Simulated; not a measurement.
# Cu_Al (+1) in a 72-atom cell of AlN (P6_3mc), part 2 of 2

Wanted: the geometry of Cu_Al at charge +1 in AlN (P6_3mc), and the states that it brings. We take a cell of 72 host atoms with 1 Al taken out and 1 Cu put in.

Plane-wave PAW DFT, r2SCAN; relaxation and single points of a defect supercell at fixed charge in a uniform background.

So far: The structure; Geometry, r2SCAN.

## Step 2: Geometry, r2SCAN (continued)

Level of this step: plane-wave PAW DFT, r2SCAN; relaxation of all atoms of a defect supercell at fixed charge in a uniform background; PAW set soft_1.

Step by step:

| step | energy less that of the first step (eV) | largest force component (eV/Å) |
| --- | --- | --- |
| 1 | 0.0000 | 2.1097 |
| 2 | -1.6195 | 1.0780 |
| 3 | -2.2409 | 0.6670 |
| 4 | -2.2665 | 0.1443 |
| 5 | -2.2633 | 0.1344 |
| 6 | -2.2716 | 0.0223 |
| 7 | -2.2718 | 0.0036 |

Relaxation step 5 was tried and not accepted.

The atoms that moved most (Å, from the sites as typed, ahead of the random displacement, the mean shift of all atoms taken out):

| atom | dx | dy | dz | length |
| --- | --- | --- | --- | --- |
| N43 | 0.009 | 0.083 | -0.010 | 0.084 |
| N11 | -0.041 | -0.041 | -0.009 | 0.059 |
| N35 | 0.035 | -0.029 | -0.021 | 0.050 |
| Al66 | 0.033 | 0.022 | 0.017 | 0.043 |
| Al45 | 0.000 | 0.041 | -0.001 | 0.041 |
| Al42 | -0.030 | 0.011 | 0.021 | 0.038 |
| Al33 | -0.002 | -0.006 | -0.035 | 0.036 |
| Al13 | -0.031 | -0.017 | -0.004 | 0.035 |

The largest force component ends at 0.0036 eV/Å, within the tolerance of 0.02 eV/Å. The energy fell by 2.27 eV, counted from the randomly displaced start.

Neighbours of Cu34 at the end:

| atom | distance (Å) |
| --- | --- |
| N40 | 1.939 |
| N11 | 1.940 |
| N35 | 1.945 |
| N43 | 1.950 |
| N36 | 3.068 |
| Al41 | 3.069 |
| Al9 | 3.075 |
| Al33 | 3.091 |
| Al45 | 3.097 |
| Al13 | 3.100 |
| Al37 | 3.101 |
| Al10 | 3.114 |
| Al42 | 3.115 |
| Al58 | 3.128 |
| Al66 | 3.133 |
| Al26 | 3.142 |

## Step 3: Single point

Defect states can disperse in a cell of this size, so the energy is taken again at a 2×2×2 shifted mesh, on the relaxed structure. This run also reports how far each state near the gap is spread, and the spin density at the nuclei.

The sampling is now a 2×2×2 shifted mesh.

qp1_M1.point/input.yaml

```yaml
crystal:
  checkpoint: "../qp1_M1.relax.run"
  host: checkpoint
total_charge: 1
basis:
  ecutwfc: 500
  xc_grid: 2
hamiltonian:
  xc: r2scan
  pseudopotentials: { kind: paw, paw: { folder: soft_1 } }
kpoints:
  mp_grid: { grid: [2, 2, 2], shift: [0.5, 0.5, 0.5] }
magnetization:
  spin_polarized: true
  initial_magnetization: 1
  spin_locking: { lock_magnetization: hard }
scf:
  occupations: { method: fermi_dirac, width: 0.01 }
  max_iter: 60
output:
  forces: true
  eigenvalues: true
  charged_corrections:
    epsilon: [4.49, 4.49, 4.72]
    static_epsilon: [8.15, 8.15, 9.65]
    defect_position: [0.444444, 0.555556, 0.499602]
  eigenstates: { localisation: true }
  populations: true
  efg: {}
checkpoint:
  read: "../qp1_M1.relax.run"
  write: "../qp1_M1.point.run"
  compress: false
  write_wavefunctions: false
  write_every: 100000
```

Launch:

```console
dft run input.yaml --threads 4 --pin off --max-ram 15073MiB --backend cpu --events-out ev --progress --plain --runs-dir out
```

Numbers of over 12 decimals in the logs are rounded to 6 here.

The log of the run:

```text
[...]
crystal.checkpoint: the structure is that of <dir>, a `relax` run, at its step 7: its result, under r2scan at a charge of 1 e; 72 atoms read, 1 with a starting moment; crystal.structure_sha256 for this input is
[...]
Crystal: 72 atoms, lattice volume = 748.907 Å³
Basis set: ecut = 500 eV, 18913 PW (Γ), exchange–correlation on 144×144×150 points (8 copies of the dense FFT grid, shifted against one another)
Bands: 224, of which v1, the nominal top of the filled ones, is band 152 counted from 1 (151 counted from 0)
Symmetry: 1 space group operations
[...]
k-points: 4 of 8 (time reversal used)
[...]
Stability of the state it starts from, as read at its close in the collinear treatment: not read, because the mixer in use, unlike msr1, does not test its closes by its own steps (another_mixer); its run was given moments
Starting moments: Σ|m| = 1 μB on 1 of 72 sites; this step starts from the density that it was given
[...]
SCF iter  13: F=-39517.383133 eV  HF=-39517.383133 eV  |F-HF|=6.79e-8  |Δ(HF+E_count)|=   6.17e-7  Δρ=1.13e-6 (↑1.07e-6 ↓1.13e-6)  dr2=1.38e-8  dr2_τ=2.11e-10  dr2_m=2.11e-9  M=1.000 μB ∫|m|=2.182 μB  ethr=1.83e-11  ⟨swp⟩=4.5  Hψ=5230  notcnv=0
SCF 1 converged in 13 iterations: F = -39517.383133 eV  dr2 = 1.38e-8
[...]
this state was not tested for a lower state beside it, because the mixer in use, unlike msr1, does not test its closes by its own steps (another_mixer; see scf.mixing.algorithm and scf.lower_state_search)
SCF converged after 13 iterations
Magnetization: 1.0000 μB (152.0000 up, 151.0000 down)
Absolute magnetization: 2.3122 μB (∫|ρ↑−ρ↓|, with the PAW one-centre terms)
[...]
Per-site moments (μB) at R_I (Å): [(-7.54473671820145e-5, 0.777627), (-0.00293124, 0.773957), (-0.000906821, 0.773387), [... 69 left out ...]
Free energy (F): -39517.383133 eV
[...]
Internal energy: -39517.383133 eV  (E = F + TS)
E sigma→0 (E₀):  -39517.383133 eV
Fermi energy:    7.177163 (↑ 7.164034, ↓ 7.296727) eV
[...]
--- Forces (eV/Å), atoms counted from 1 ---
  atom   1  Al     0.04125207    -0.01911911    -0.03987268
  atom   2  Al     0.15531799    -0.01563083     0.09681705
  [... 6 atoms left out ...]
  atom   9  Al    -0.00590710    -0.00729492    -0.06039241
  [... 1 atom left out ...]
  atom  11  N     -0.01744849     0.09387295    -0.09291466
  [... 1 atom left out ...]
  atom  13  Al     0.04867357     0.00725465     0.01547860
  [... 20 atoms left out ...]
  atom  34  Cu     0.04599318    -0.04135228     0.01232466
  atom  35  N      0.03048434    -0.02692352     0.04649126
  atom  36  N     -0.04374326     0.02783204     0.04805698
  atom  37  Al    -0.01579954     0.00123541     0.00259268
  [... 2 atoms left out ...]
  atom  40  N      0.04769400    -0.04226980     0.07957640
  [... 2 atoms left out ...]
  atom  43  N     -0.10561126    -0.00820336    -0.10711994
  [... 1 atom left out ...]
  atom  45  Al     0.00530768    -0.03218859     0.00176006
  [... 27 atoms left out ...]
  max |Σ_I F_I| component: 3.51e-2 eV/Å
--- PAW observables at the nuclei: V_zz in 10²¹ V/m², potentials from the cell's mean, atoms counted from 1 ---
  [... 16 lines on atoms farther from the defect left out ...]
  atom   9  Al V_zz =    +1.395369   η = 0.0730   by run symmetry: allowed
            electrostatic potential = -1230.857017 V   contact ρ = 10108.198621 e/Å³   contact ρ_s (e/Å³): all electrons -0.043776, valence -0.044654
  [... 2 lines on atoms farther from the defect left out ...]
  atom  11  N  V_zz =    +5.195033   η = 0.0350   by run symmetry: allowed
[...]
atom  13  Al V_zz =    +1.017891   η = 0.8292   by run symmetry: allowed
[...]
atom  34  Cu V_zz =    +1.859523   η = 0.9548   by run symmetry: allowed
[...]
atom  35  N  V_zz =    +5.393065   η = 0.0448   by run symmetry: allowed
[...]
atom  36  N  V_zz =    +0.140483   η = 0.6114   by run symmetry: allowed
[...]
atom  37  Al V_zz =    +1.014713   η = 0.7775   by run symmetry: allowed
[...]
atom  40  N  V_zz =    +6.004382   η = 0.0288   by run symmetry: allowed
[...]
atom  43  N  V_zz =    +6.095762   η = 0.0225   by run symmetry: allowed
[...]
atom  45  Al V_zz =    +1.021840   η = 0.8215   by run symmetry: allowed
[...]
F Makov-Payne    = n/a  (the rows are of the electrons' constant alone; dft place-levels tells what screens the charge)
[...]
--- Band table (eV; the first three rows and the last of 8) ---
[...]
[... further k-points left out ...]
--- Löwdin populations: 72 sites ---
  site symbol       q [e]    m [muB]
     0     Al      1.8546    -0.0003
     1     Al      1.8691    -0.0089
  [... 6 atoms left out ...]
     8     Al      1.8750    -0.0055
  [... 1 atom left out ...]
    10      N      5.9612     0.3563
  [... 1 atom left out ...]
    12     Al      1.8717    -0.0063
  [... 20 atoms left out ...]
    33     Cu     17.6843     0.2801
    34      N      5.9539     0.3637
    35      N      6.0671     0.0027
    36     Al      1.8728    -0.0064
  [... 2 atoms left out ...]
    39      N      5.9384     0.2820
  [... 2 atoms left out ...]
    42      N      5.9425    -0.3684
  [... 1 atom left out ...]
    44     Al      1.8722    -0.0035
  [... 27 atoms left out ...]
  spilling = 0.008076 (of n_electrons = 303.000000)
```

Elapsed: 3.5 min, on 4 threads of Intel Xeon Platinum 8375C at 2.90GHz (Ice Lake), shared host; peak memory 4.7 GiB.

Under r2SCAN at a 2×2×2 shifted mesh the largest force component on this structure is 0.16 eV/Å, so it isn't at rest in these settings.

From eigenstates.tsv, first k-point; energies on the run's zero. The participation number counts the atoms that a state is spread over, of 72; bands count from 0.

| spin | band | energy (eV) | occupation | participation | largest share on | share |
| --- | --- | --- | --- | --- | --- | --- |
| down | 145 | 6.439 | 1.00 | 40.2 | N39 | 0.05 |
| down | 146 | 6.492 | 1.00 | 39.1 | N36 | 0.06 |
| down | 147 | 6.584 | 1.00 | 38.2 | N63 | 0.05 |
| down | 148 | 6.668 | 1.00 | 38.2 | N27 | 0.05 |
| down | 149 | 6.700 | 1.00 | 38.2 | N63 | 0.05 |
| down | 150 | 6.838 | 1.00 | 25.7 | Cu34 | 0.11 |
| down | 151 | 7.638 | 0.00 | 5.6 | Cu34 | 0.32 |
| down | 152 | 7.756 | 0.00 | 5.7 | Cu34 | 0.31 |
| down | 153 | 13.014 | 0.00 | 68.1 | Al37 | 0.02 |
| down | 154 | 13.049 | 0.00 | 67.4 | Al38 | 0.03 |
| down | 155 | 13.142 | 0.00 | 68.8 | N48 | 0.02 |
| up | 146 | 6.460 | 1.00 | 40.0 | N36 | 0.06 |
| up | 147 | 6.534 | 1.00 | 37.4 | N7 | 0.05 |
| up | 148 | 6.658 | 1.00 | 38.2 | N27 | 0.05 |
| up | 149 | 6.675 | 1.00 | 35.7 | N11 | 0.06 |
| up | 150 | 6.764 | 1.00 | 31.6 | N11 | 0.08 |
| up | 151 | 6.872 | 1.00 | 13.9 | Cu34 | 0.16 |
| up | 152 | 7.406 | 0.00 | 5.8 | N43 | 0.29 |
| up | 153 | 13.014 | 0.00 | 67.9 | Al1 | 0.02 |
| up | 154 | 13.038 | 0.00 | 67.2 | Al38 | 0.03 |
| up | 155 | 13.119 | 0.00 | 68.3 | N40 | 0.02 |
| up | 156 | 13.276 | 0.00 | 62.7 | Al18 | 0.03 |

Under r2SCAN at the first k-point of a 2×2×2 shifted mesh, the highest filled state is spin up, spread over 14 of 72 atoms, and the lowest empty one, 0.53 eV above it, is spin up, spread over 6 of 72 atoms.

Valence electrons by atom (Löwdin), nearest atoms first, with the excess over far atoms of the same element, which can also hold differences between inequivalent host sites (the log counts sites from 0):

| atom | distance from the centre (Å) | electrons | excess |
| --- | --- | --- | --- |
| Cu34 | 0.02 | 17.684 | - |
| N40 | 1.92 | 5.938 | -0.120 |
| N35 | 1.94 | 5.954 | -0.104 |
| N11 | 1.95 | 5.961 | -0.097 |
| N43 | 1.97 | 5.943 | -0.116 |
| Al37 | 3.08 | 1.873 | 0.017 |
| Al13 | 3.08 | 1.872 | 0.016 |
| Al45 | 3.09 | 1.872 | 0.017 |

The largest moments in the atoms' spheres: Cu34 0.33, N35 0.23, N11 0.23, N43 -0.23, N40 0.18, N59 0.04 μB.

From the caveats of place-levels on the r2SCAN run of this state at a 2×2×2 shifted mesh, each cut to its opening words:

- charge +1 (1 μB): flagged: stability check not made

## Step 4: Results

| Item | Value |
| --- | --- |
| charge | +1 |
| total moment | 1.00 μB, locked in the input |
| energy over the lowest state of this charge, uncorrected | 0.23 eV |
| energy gained in the first finished relaxation of this state as set up | 2.27 eV, from the randomly displaced start |
| largest displacement from the ideal sites | 0.08 Å |
| neighbours of Cu34 | N 1.94, N 1.94, N 1.95, N 1.95, N 3.07, Al 3.07, Al 3.07, Al 3.09, Al 3.10, Al 3.10, Al 3.10, Al 3.11, Al 3.11, Al 3.13 Å |
| correction by place-levels, image charge and alignment (r2SCAN) | 0.32 eV |
| move of Cu34 off its site | 0.02 Å |
| highest filled state at the first k-point | spin up, spread over 14 of 72 atoms |
| lowest empty state at the first k-point | 0.53 eV above it, spin up, spread over 6 of 72 atoms |
| largest moment in an atom's sphere | 0.33 μB on Cu34 |

**Reading.** At charge +1 the cell relaxes by 2.27 eV from its start (a figure that depends in part on that start) in its first finished relaxation; after the last one (r2SCAN) atoms stand up to 0.08 Å from the ideal sites; at the first k-point the highest filled state is spread over 14 of 72 atoms and the lowest empty one lies 0.53 eV above it. place-levels (r2SCAN) holds charge +1 at 3 μB (lowest) and 1 μB (0.22 eV over the lowest), and puts (+1/0) at 0.39 eV above the valence top, with a gap of 4.88 eV. Another run of this charge, with another spin or start, lies 0.23 eV lower under r2SCAN at a 2×2×2 shifted mesh, so this is not the ground state. The energy fell by 2.272 eV from the randomly displaced start; against the sites as typed, N43 ends farthest off, by 0.08 Å, once the mean shift is taken out. What this leaves open: r2SCAN makes the gap too small and tends to spread out bound carriers; force components of up to 0.16 eV/Å remain in a run at the final settings.

[Logs are printed without paths, hosts, clocks, repeated set-up lines and the standing remarks that a program may print on its own settings, such as how far it seeks lower states.]

[Hosts, paths, dates, database ids (printed as entryN), source tags and the programs' standing remarks are cut or masked in the printed files.]

[A defect's name tells the site on which it was built; relaxed atoms can leave that site.]

[For some hosts the program warned that the k-mesh of the response run may be too coarse for force constants and the static dielectric constant; such warnings are not shown here.]
